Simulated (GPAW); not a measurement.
Two runs on KI (Pm-3m).

```xyz
2
Lattice="4.2912 0.0000 0.0000 0.0000 4.2912 0.0000 0.0000 0.0000 4.2912" Properties=species:S:1:pos:R:3 pbc="T T T"
K     0.0000    0.0000    0.0000
I     2.1456    2.1456    2.1456
```

The cell and positions are those that the Materials Project relaxed with its own functionals (PBE, PBE+U or r2SCAN), kept fixed. This is not the form that KI usually takes at ambient conditions. Spin-orbit coupling is left out unless a run names it.

The first (GPAW, G0W0 on LDA, PAW, 4×4×4 mesh, 168 bands, screening to 96 eV, Godby-Needs plasmon pole) moved the gap on the mesh from 3.00 eV to 4.99 eV.

What gap does the second give (GPAW, G0W0 on LDA, PAW, 4×4×4 mesh, 168 bands, screening to 96 eV, full frequency, Hilbert transform)?

5.01 eV, that is +0.02 eV from the first. These two treatments agree here; that need not hold for other pole counts or grids.

These stock PAW sets were not made for GW; the filled d or f shell of I lies in the frozen core, which bears on start and correction.

In the G0W0 run levels were corrected at 2 k points alone, so a gap called «on the mesh» is the least over those, and an edge elsewhere would be missed.

Measured cost of this study's runs, whether or not they are used above (GPAW, LDA, KI, 2 atoms, cutoff 450 eV), all on 4 MPI ranks of Arm Neoverse V1, shared host:

| run | k-mesh | bands | screening cutoff | frequencies | wall time |
| --- | --- | --- | --- | --- | --- |
| SCF | 6×6×6 | – | – | – | 5.9 s |
| states at fixed density | 4×4×4 | 373 | – | – | 21 s |
| G0W0 | 4×4×4 | 168 | 96 eV | plasmon pole | 45 s |
| G0W0 | 4×4×4 | 168 | 96 eV | full frequency | 95 s |

Each time is that of one step. Some steps read the files of earlier runs, which need not all be listed here.

[Paths, hosts, dates, memory and timing lines, banners, echoed tables and standing remarks are left out of the program output.]

[Logs are printed without paths, hosts, clocks, repeated set-up lines and the standing remarks that a program may print on its own settings, such as how far it seeks lower states.]

[Runs of the session that timed out or met a known fault of the program may be left out.]

[Hosts, paths, dates, database ids (printed as entryN), source tags and the programs' standing remarks are cut or masked in the printed files.]
